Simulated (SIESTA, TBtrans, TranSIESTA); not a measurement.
# Transport through point contact of two Pd(111) tips, apexes (Pd and Pd) 2.79 Å apart as built, 3 x 3 cell (relaxed at zero bias, lead layers held)

The experiment to be met: low-temperature conductance histograms of Rh, Pd, Ir and Pt show a single peak, centred between 1.5 and 2.5 G0, taken as a one-atom contact (Quantum properties of atomic-sized conductors (review, 2002), arXiv cond-mat/0208239). A study of how the conductance of point contact of two Pd(111) tips, apexes (Pd and Pd) 2.79 Å apart as built, 3 x 3 cell (relaxed at zero bias, lead layers held) changes with the level of theory. The current runs along the third cell vector; the first and last atoms are layers of the leads.

Calculated with SIESTA 5.4.2, TBtrans 5.4.2 and TranSIESTA 5.4.2; PBE, numerical atomic orbitals (SZP), PseudoDojo norm-conserving files converted to PSML; other levels are named step by step, in the first sound run; inputs show where later runs differ.

In doubt: a PseudoDojo file used here is known to give poor structures and forces, which bears on pressures, cells, forces and phonons.

### 1. Starting point

The cell holds 71 atoms: 71 Pd. Cell: a = 8.358 Å, b = 8.358 Å, c = 25.310 Å, α = 90.0°, β = 90.0°, γ = 60.0°. Regions: left electrode layer, 27 atoms (27 Pd); scattering region, 17 atoms (17 Pd); right electrode layer, 27 atoms (27 Pd). The structure's axis is c.

### 2. Relaxing the channel

The cell was put together by a script, and a conductance hangs on how the channel binds, so the channel relaxes first, in a cell of fixed length. The input lists the atoms that are held; the electrode layers are among them, since they must match the electrode run.

RELAX.fdf reads:

```
SystemLabel RELAX
NumberOfAtoms 71
NumberOfSpecies 1
%block ChemicalSpeciesLabel
  1 46 Pd
%endblock ChemicalSpeciesLabel
LatticeConstant 1.0 Ang
%block LatticeVectors
  8.358002 0.000000 0.000000
  4.179001 7.238242 0.000000
  0.000000 0.000000 25.310125
%endblock LatticeVectors
AtomicCoordinatesFormat Ang
%block AtomicCoordinatesAndAtomicSpecies
  0.000000 0.000000 1.137380 1
  1.393000 2.412747 1.137380 1
  2.786001 4.825495 1.137380 1
  2.786001 0.000000 1.137380 1
  4.179001 2.412747 1.137380 1
  5.572001 4.825495 1.137380 1
  5.572001 0.000000 1.137380 1
  6.965002 2.412747 1.137380 1
  8.358002 4.825495 1.137380 1
  1.393000 0.804249 3.412140 1
  2.786001 3.216997 3.412140 1
  4.179001 5.629744 3.412140 1
  4.179001 0.804249 3.412140 1
  5.572001 3.216997 3.412140 1
  6.965002 5.629744 3.412140 1
  6.965002 0.804249 3.412140 1
  8.358002 3.216997 3.412140 1
  9.751003 5.629744 3.412140 1
  2.786001 1.608498 5.686900 1
  4.179001 4.021246 5.686900 1
  5.572001 6.433993 5.686900 1
  5.572001 1.608498 5.686900 1
  6.965002 4.021246 5.686900 1
  8.358002 6.433993 5.686900 1
  8.358002 1.608498 5.686900 1
  9.751003 4.021246 5.686900 1
  11.144003 6.433993 5.686900 1
  5.572001 4.825495 7.961660 1
  4.179001 2.412747 7.961660 1
  6.965002 2.412747 7.961660 1
  5.572001 3.216997 10.122682 1
  5.572001 3.216997 12.912682 1
  5.572001 4.825495 15.073704 1
  4.179001 2.412747 15.073704 1
  6.965002 2.412747 15.073704 1
  2.786001 1.608498 17.348464 1
  4.179001 4.021246 17.348464 1
  5.572001 6.433993 17.348464 1
  5.572001 1.608498 17.348464 1
  6.965002 4.021246 17.348464 1
  8.358002 6.433993 17.348464 1
  8.358002 1.608498 17.348464 1
  9.751003 4.021246 17.348464 1
  11.144003 6.433993 17.348464 1
  0.000000 0.000000 19.623224 1
  1.393000 2.412747 19.623224 1
  2.786001 4.825495 19.623224 1
  2.786001 0.000000 19.623224 1
  4.179001 2.412747 19.623224 1
  5.572001 4.825495 19.623224 1
  5.572001 0.000000 19.623224 1
  6.965002 2.412747 19.623224 1
  8.358002 4.825495 19.623224 1
  1.393000 0.804249 21.897985 1
  2.786001 3.216997 21.897985 1
  4.179001 5.629744 21.897985 1
  4.179001 0.804249 21.897985 1
  5.572001 3.216997 21.897985 1
  6.965002 5.629744 21.897985 1
  6.965002 0.804249 21.897985 1
  8.358002 3.216997 21.897985 1
  9.751003 5.629744 21.897985 1
  2.786001 1.608498 24.172745 1
  4.179001 4.021246 24.172745 1
  5.572001 6.433993 24.172745 1
  5.572001 1.608498 24.172745 1
  6.965002 4.021246 24.172745 1
  8.358002 6.433993 24.172745 1
  8.358002 1.608498 24.172745 1
  9.751003 4.021246 24.172745 1
  11.144003 6.433993 24.172745 1
%endblock AtomicCoordinatesAndAtomicSpecies
XC.Functional GGA
XC.Authors PBE
PAO.BasisSize SZP
PAO.EnergyShift 0.01 Ry
PAO.SplitNorm 0.15
Mesh.Cutoff 300 Ry
ElectronicTemperature 800 K
Spin non-polarized
MaxSCFIterations 100
SCF.MustConverge false
SCF.DM.Tolerance 0.0002
SCF.H.Tolerance 0.002 eV
SCF.Mixer.Method Pulay
SCF.Mixer.Weight 0.05
SCF.Mixer.History 10
WriteMullikenPop 1
%block kgrid.MonkhorstPack
  4 0 0 0.0
  0 4 0 0.0
  0 0 2 0.0
%endblock kgrid.MonkhorstPack
MD.TypeOfRun Broyden
MD.Steps 30
MD.MaxForceTol 0.05 eV/Ang
MD.MaxDispl 0.15 Ang
Geometry.Must.Converge false
WriteForces true
WriteMDXmol true
%block Geometry.Constraints
  atom [1 -- 27]
  atom [36 -- 71]
%endblock Geometry.Constraints
```

Launch:

```console
$ OMP_NUM_THREADS=1 mpirun -n 8 siesta RELAX.fdf > relax.out
```

The log of the run:

```text
[set-up: chosen lines alone; mixer, timer, moment and ruler lines and repeats of a warning are left out throughout]
                           *  WELCOME TO SIESTA  *
reinit: Reading from file RELAX.fdf
reinit: System Label: RELAX
Semicore shell(s) with  8 electrons included in the valence for Pd
%block PAO.Basis                 # Define Basis set
# WARNING: This information might be incomplete!
Pd                    5                    # Species label, number of l-shells
 n=4   0   1                         # n, l, Nzeta
   2.568
   1.000
 n=5   0   1                         # n, l, Nzeta
   7.504
   1.000
 n=4   1   1                         # n, l, Nzeta
   2.914
   1.000
 n=5   1   1                         # n, l, Nzeta
   7.504
   1.000
 n=4   2   1                         # n, l, Nzeta
   4.908
   1.000
%endblock PAO.Basis
siesta: System type = bulk
initatomlists: Number of atoms, orbitals, and projectors:     71   923  1278
redata: Spin configuration                          = none
redata: Mesh Cutoff                                 =   300.0000 Ry
redata: Max. number of SCF Iter                     =      100
Total number of electrons:  1278.000000
siesta: k-grid: Number of k-points = 23
  [ 1 -- 27 ]
  [ 36 -- 71 ]
                        Begin Broyden opt. move =      0
Attempting to read DM from file... Failed...
InitMesh: MESH = 80 x 80 x 270 = 1728000
InitMesh: Mesh cutoff (required, used) =   300.000   314.515 Ry
[...]
iscf     Eharris(eV)        E_KS(eV)     FreeEng(eV)     dDmax    Ef(eV) dHmax(eV)
   scf:    1  -261065.356154  -261544.406520  -261546.826376  0.751458 -4.880347 29.683142
   scf:    2  -250014.716145  -258128.620074  -258129.927652  0.935812 -4.903408200.183824
   scf:    3  -261621.233815  -261614.465020  -261616.950382  0.928813 -5.029867 15.185623
   scf:    4  -261627.177110  -261626.102670  -261628.609911  0.023283 -5.040393  9.989345
   scf:    5  -261631.758693  -261629.525483  -261632.039002  0.009759 -5.045454  7.430876
   scf:    6  -261628.748183  -261640.887194  -261643.458704  0.174807 -5.227431  6.125257
   scf:    7  -261591.661005  -261622.807736  -261625.403340  0.082691 -5.497151 11.276667
   scf:    8  -261639.750043  -261632.171042  -261634.806763  0.066434 -5.541997  9.815396
   scf:    9  -261638.470588  -261649.485526  -261652.213411  0.179917 -5.709470  3.211466
   scf:   10  -261648.231769  -261649.056707  -261651.786947  0.015604 -5.743991  3.705250
   scf:   11  -261649.852394  -261651.075929  -261653.812897  0.062850 -5.763301  1.042452
   scf:   12  -261647.397319  -261650.176145  -261652.918564  0.040801 -5.761207  2.882804
[... 138 or more further cycles, with the geometry moves between them ...]
   scf:    3  -263478.093775  -261624.405877  -261627.157978  1.758227 -5.696464 15.420590
   scf:    4  -261654.658473  -261645.007015  -261647.784298  0.058011 -5.712582  7.656285
   scf:    5  -261650.267950  -261648.410104  -261651.190775  0.012953 -5.714630  5.082704
   scf:    6  -261652.522274  -261651.061162  -261653.843625  0.018802 -5.718004  2.005506
   scf:    7  -261651.658957  -261651.462056  -261654.244590  0.008306 -5.719239  0.632039
   scf:    8  -261651.511604  -261651.489985  -261654.272639  0.001426 -5.719159  0.412220
   scf:    9  -261651.498870  -261651.494608  -261654.277322  0.000251 -5.718975  0.366485
   scf:   10  -261651.501389  -261651.498126  -261654.280893  0.000416 -5.718819  0.312835
   scf:   11  -261651.510954  -261651.505645  -261654.288505  0.000917 -5.718435  0.173247
   scf:   12  -261651.509834  -261651.508645  -261654.291565  0.000917 -5.718191  0.042004
   scf:   13  -261651.508850  -261651.508833  -261654.291777  0.000180 -5.718106  0.006622
   scf:   14  -261651.508801  -261651.508818  -261654.291781  0.000043 -5.718110  0.001590
SCF Convergence by DM+H criterion
max |DM_out - DM_in|         :     0.0000434334
max |H_out - H_in|      (eV) :     0.0015895395
SCF cycle converged after 14 iterations
[...]
siesta: E_KS(eV) =          -261651.5088
[...]
Max    0.017619    constrained
[...]
outcoor: Relaxed atomic coordinates (Ang):
[...]
siesta: Final energy (eV):
siesta:  Band Struct. =  -42058.091783
siesta:       Kinetic =   87116.400584
siesta:       Hartree =  441753.709816
siesta:         Edftu =       0.000000
siesta:       Eso     =       0.000000
siesta:    Ext. field =       0.000000
siesta:         Exch. =  -38420.633345
siesta:         Corr. =   -2305.205012
siesta:     Bulk bias =       0.000000
siesta:   Exch.-corr. =  -40725.838356
siesta:  Ion-electron = -979058.519119
siesta:       Ion-ion =  229262.738257
siesta:       Ekinion =       0.000000
siesta: D3 dispersion =       0.000000
siesta:         Total = -261651.508818
siesta:         Fermi =      -5.718110
[...]
WARNING: BASIS_ENTHALPY and BASIS_HARRIS_ENTHALPY files are deprecated. They will be removed in future releases.
[...]
Job completed
Job completed
```

Run time: 1.6 h. Hardware: 8 MPI ranks of Arm Neoverse N1, shared host; peak memory 2.2 GiB.

Step by step:

| step | energy less that of the first step (eV) |
| --- | --- |
| 1 | 0.0000 |
| 2 | -0.0607 |
| 3 | -0.2030 |
| 4 | -0.1972 |
| 5 | -0.1463 |
| 6 | -0.2277 |
| 7 | -0.2498 |
| 8 | -0.2530 |

The atoms that moved most (Å):

| atom | dx | dy | dz | length |
| --- | --- | --- | --- | --- |
| Pd29 | 0.025 | 0.014 | -0.113 | 0.117 |
| Pd30 | -0.025 | 0.013 | -0.113 | 0.116 |
| Pd28 | -0.001 | -0.029 | -0.113 | 0.116 |
| Pd32 | 0.000 | 0.000 | 0.114 | 0.114 |
| Pd31 | 0.000 | 0.000 | -0.114 | 0.114 |
| Pd34 | 0.025 | 0.015 | 0.108 | 0.112 |
| Pd35 | -0.024 | 0.013 | 0.108 | 0.111 |
| Pd33 | 0.000 | -0.027 | 0.108 | 0.111 |

This step gave:

```
free energy                            : -261654.2918 eV
Fermi energy                           : -5.718 eV
orbitals                               : 923
largest force component on a free atom : 0.01762 eV/Å
geometry steps                         : 9
```

The path lists 8 of the run's 9 geometries; the energy of the last one is missing from the table. From the first geometry to the last the energy changes by -0.259 eV.

### 3. Bulk run of the lead

This step: PBE, numerical atomic orbitals (SZP), PseudoDojo norm-conserving files converted to PSML; periodic bulk run (SIESTA 5.4.2).

System of this step: principal layer of the lead. The cell holds 27 atoms: 27 Pd. Its edges and angles: a = 8.358 Å, b = 8.358 Å, c = 6.824 Å, α = 90.0°, β = 90.0°, γ = 60.0°. The structure's axis is c.

The half-infinite leads enter through self-energies, which come from the Hamiltonian of one bulk principal layer. This run also gives the lead's Fermi level, to which the junction is matched.

ELEC.fdf reads:

```
SystemLabel ELEC
NumberOfAtoms 27
NumberOfSpecies 1
%block ChemicalSpeciesLabel
  1 46 Pd
%endblock ChemicalSpeciesLabel
LatticeConstant 1.0 Ang
%block LatticeVectors
  8.358002 0.000000 0.000000
  4.179001 7.238242 0.000000
  0.000000 0.000000 6.824280
%endblock LatticeVectors
AtomicCoordinatesFormat Ang
%block AtomicCoordinatesAndAtomicSpecies
  0.000000 0.000000 1.137380 1
  1.393000 2.412747 1.137380 1
  2.786001 4.825495 1.137380 1
  2.786001 0.000000 1.137380 1
  4.179001 2.412747 1.137380 1
  5.572001 4.825495 1.137380 1
  5.572001 0.000000 1.137380 1
  6.965002 2.412747 1.137380 1
  8.358002 4.825495 1.137380 1
  1.393000 0.804249 3.412140 1
  2.786001 3.216997 3.412140 1
  4.179001 5.629744 3.412140 1
  4.179001 0.804249 3.412140 1
  5.572001 3.216997 3.412140 1
  6.965002 5.629744 3.412140 1
  6.965002 0.804249 3.412140 1
  8.358002 3.216997 3.412140 1
  9.751003 5.629744 3.412140 1
  2.786001 1.608498 5.686900 1
  4.179001 4.021246 5.686900 1
  5.572001 6.433993 5.686900 1
  5.572001 1.608498 5.686900 1
  6.965002 4.021246 5.686900 1
  8.358002 6.433993 5.686900 1
  8.358002 1.608498 5.686900 1
  9.751003 4.021246 5.686900 1
  11.144003 6.433993 5.686900 1
%endblock AtomicCoordinatesAndAtomicSpecies
XC.Functional GGA
XC.Authors PBE
PAO.BasisSize SZP
PAO.EnergyShift 0.01 Ry
PAO.SplitNorm 0.15
Mesh.Cutoff 300 Ry
ElectronicTemperature 300 K
Spin non-polarized
MaxSCFIterations 200
SCF.MustConverge true
SCF.DM.Tolerance 0.0001
SCF.H.Tolerance 0.001 eV
SCF.Mixer.Method Pulay
SCF.Mixer.Weight 0.05
SCF.Mixer.History 10
WriteMullikenPop 1
%block kgrid.MonkhorstPack
  4 0 0 0.0
  0 4 0 0.0
  0 0 14 0.0
%endblock kgrid.MonkhorstPack
Diag.ParallelOverK true
TS.HS.Save true
TS.DE.Save true
```

Launch:

```console
$ OMP_NUM_THREADS=1 mpirun -n 8 siesta ELEC.fdf > periodic.lead.out
```

The log of the run:

```text
[set-up: chosen lines alone; mixer, timer, moment and ruler lines and repeats of a warning are left out throughout]
                           *  WELCOME TO SIESTA  *
reinit: Reading from file ELEC.fdf
reinit: System Label: ELEC
Semicore shell(s) with  8 electrons included in the valence for Pd
%block PAO.Basis                 # Define Basis set
# WARNING: This information might be incomplete!
Pd                    5                    # Species label, number of l-shells
 n=4   0   1                         # n, l, Nzeta
   2.568
   1.000
 n=5   0   1                         # n, l, Nzeta
   7.504
   1.000
 n=4   1   1                         # n, l, Nzeta
   2.914
   1.000
 n=5   1   1                         # n, l, Nzeta
   7.504
   1.000
 n=4   2   1                         # n, l, Nzeta
   4.908
   1.000
%endblock PAO.Basis
siesta: System type = bulk
initatomlists: Number of atoms, orbitals, and projectors:     27   351   486
redata: Spin configuration                          = none
redata: Mesh Cutoff                                 =   300.0000 Ry
redata: Max. number of SCF Iter                     =      200
Total number of electrons:   486.000000
siesta: k-grid: Number of k-points = 124
Attempting to read DM from file... Failed...
InitMesh: MESH = 80 x 80 x 72 = 460800
InitMesh: Mesh cutoff (required, used) =   300.000   307.647 Ry
[...]
iscf     Eharris(eV)        E_KS(eV)     FreeEng(eV)     dDmax    Ef(eV) dHmax(eV)
   scf:    1   -99368.327323   -99502.777112   -99502.930409  0.751551 -4.842413  3.379944
   scf:    2   -99505.118713   -99503.961803   -99504.116732  0.006591 -4.950619  3.062931
   scf:    3   -99512.184934   -99509.394767   -99509.560866  0.061827 -5.992314  0.023328
   scf:    4   -99509.396539   -99509.395983   -99509.562144  0.001214 -5.977440  0.035137
   scf:    5   -99509.394930   -99509.395542   -99509.562902  0.001567 -5.979883  0.027306
   scf:    6   -99509.394958   -99509.395263   -99509.563063  0.000534 -5.983732  0.016304
   scf:    7   -99509.395167   -99509.395217   -99509.563116  0.000182 -5.985079  0.012253
   scf:    8   -99509.394612   -99509.394917   -99509.563175  0.000368 -5.988357  0.004427
   scf:    9   -99509.394882   -99509.394901   -99509.563185  0.000180 -5.989286  0.001697
   scf:   10   -99509.394909   -99509.394905   -99509.563186  0.000035 -5.989436  0.001292
   scf:   11   -99509.394919   -99509.394912   -99509.563186  0.000013 -5.989408  0.001328
   scf:   12   -99509.394863   -99509.394887   -99509.563186  0.000038 -5.990173  0.000242
SCF Convergence by DM+H criterion
max |DM_out - DM_in|         :     0.0000378924
max |H_out - H_in|      (eV) :     0.0002417460
SCF cycle converged after 12 iterations
[...]
siesta: E_KS(eV) =           -99509.3949
[...]
Max    0.007307    constrained
[...]
siesta: Final energy (eV):
siesta:  Band Struct. =  -16178.757331
siesta:       Kinetic =   33094.708185
siesta:       Hartree =   19154.514962
siesta:         Edftu =       0.000000
siesta:       Eso     =       0.000000
siesta:    Ext. field =       0.000000
siesta:         Exch. =  -14609.252889
siesta:         Corr. =    -880.848562
siesta:     Bulk bias =       0.000000
siesta:   Exch.-corr. =  -15490.101451
siesta:  Ion-electron =  -74791.225426
siesta:       Ion-ion =  -61477.291157
siesta:       Ekinion =       0.000000
siesta: D3 dispersion =       0.000000
siesta:         Total =  -99509.394887
siesta:         Fermi =      -5.990173
[...]
WARNING: BASIS_ENTHALPY and BASIS_HARRIS_ENTHALPY files are deprecated. They will be removed in future releases.
[...]
Mulliken Atomic Populations:
Atom #   charge [q] valence [e]  Species
     1    -0.000035   18.000035  Pd
     2     0.000008   17.999992  Pd
     3     0.000008   17.999992  Pd
     4     0.000008   17.999992  Pd
     5     0.000003   17.999997  Pd
     6     0.000007   17.999993  Pd
     7     0.000008   17.999992  Pd
     8     0.000007   17.999993  Pd
     9     0.000003   17.999997  Pd
    10    -0.000011   18.000011  Pd
    11     0.000001   17.999999  Pd
    12    -0.000011   18.000011  Pd
    13     0.000001   17.999999  Pd
    14     0.000001   17.999999  Pd
    15     0.000007   17.999993  Pd
    16    -0.000011   18.000011  Pd
    17     0.000007   17.999993  Pd
    18     0.000008   17.999992  Pd
    19     0.000008   17.999992  Pd
    20     0.000007   17.999993  Pd
    21    -0.000011   18.000011  Pd
    22     0.000007   17.999993  Pd
    23     0.000001   17.999999  Pd
    24     0.000001   17.999999  Pd
    25    -0.000011   18.000011  Pd
    26     0.000001   17.999999  Pd
    27    -0.000011   18.000011  Pd
--------------------
 Total    -0.000000
[...]
Job completed
Job completed
```

Wall time 91 s (8 MPI ranks); peak memory 1.8 GiB.

This step gave:

```
free energy                                    : -99509.5632 eV
Fermi energy                                   : -5.990 eV
orbitals                                       : 351
largest coupling past the next principal layer : 0 eV
```

SIESTA lists orbital radii in bohr. The longest on the lead's atoms, 7.50 bohr, is 3.97 Å, so two such orbitals overlap up to 7.94 Å; the nearest atoms of layers two apart are 9.24 Å apart. The projectors of the pseudopotentials let the Hamiltonian reach a little farther than the overlap.

The open system couples each principal layer to its neighbours alone. The stored Hamiltonian has no element past the next layer.

(Continued in part 2 of 4.)

[Logs are printed without paths, hosts, clocks, repeated set-up lines and the standing remarks that a program may print on its own settings, such as how far it seeks lower states.]

[Hosts, paths, dates, database ids (printed as entryN), source tags and the programs' standing remarks are cut or masked in the printed files.]

[The hand estimate by Mott's formula is printed only where it lies within 25 % of the full integral.]
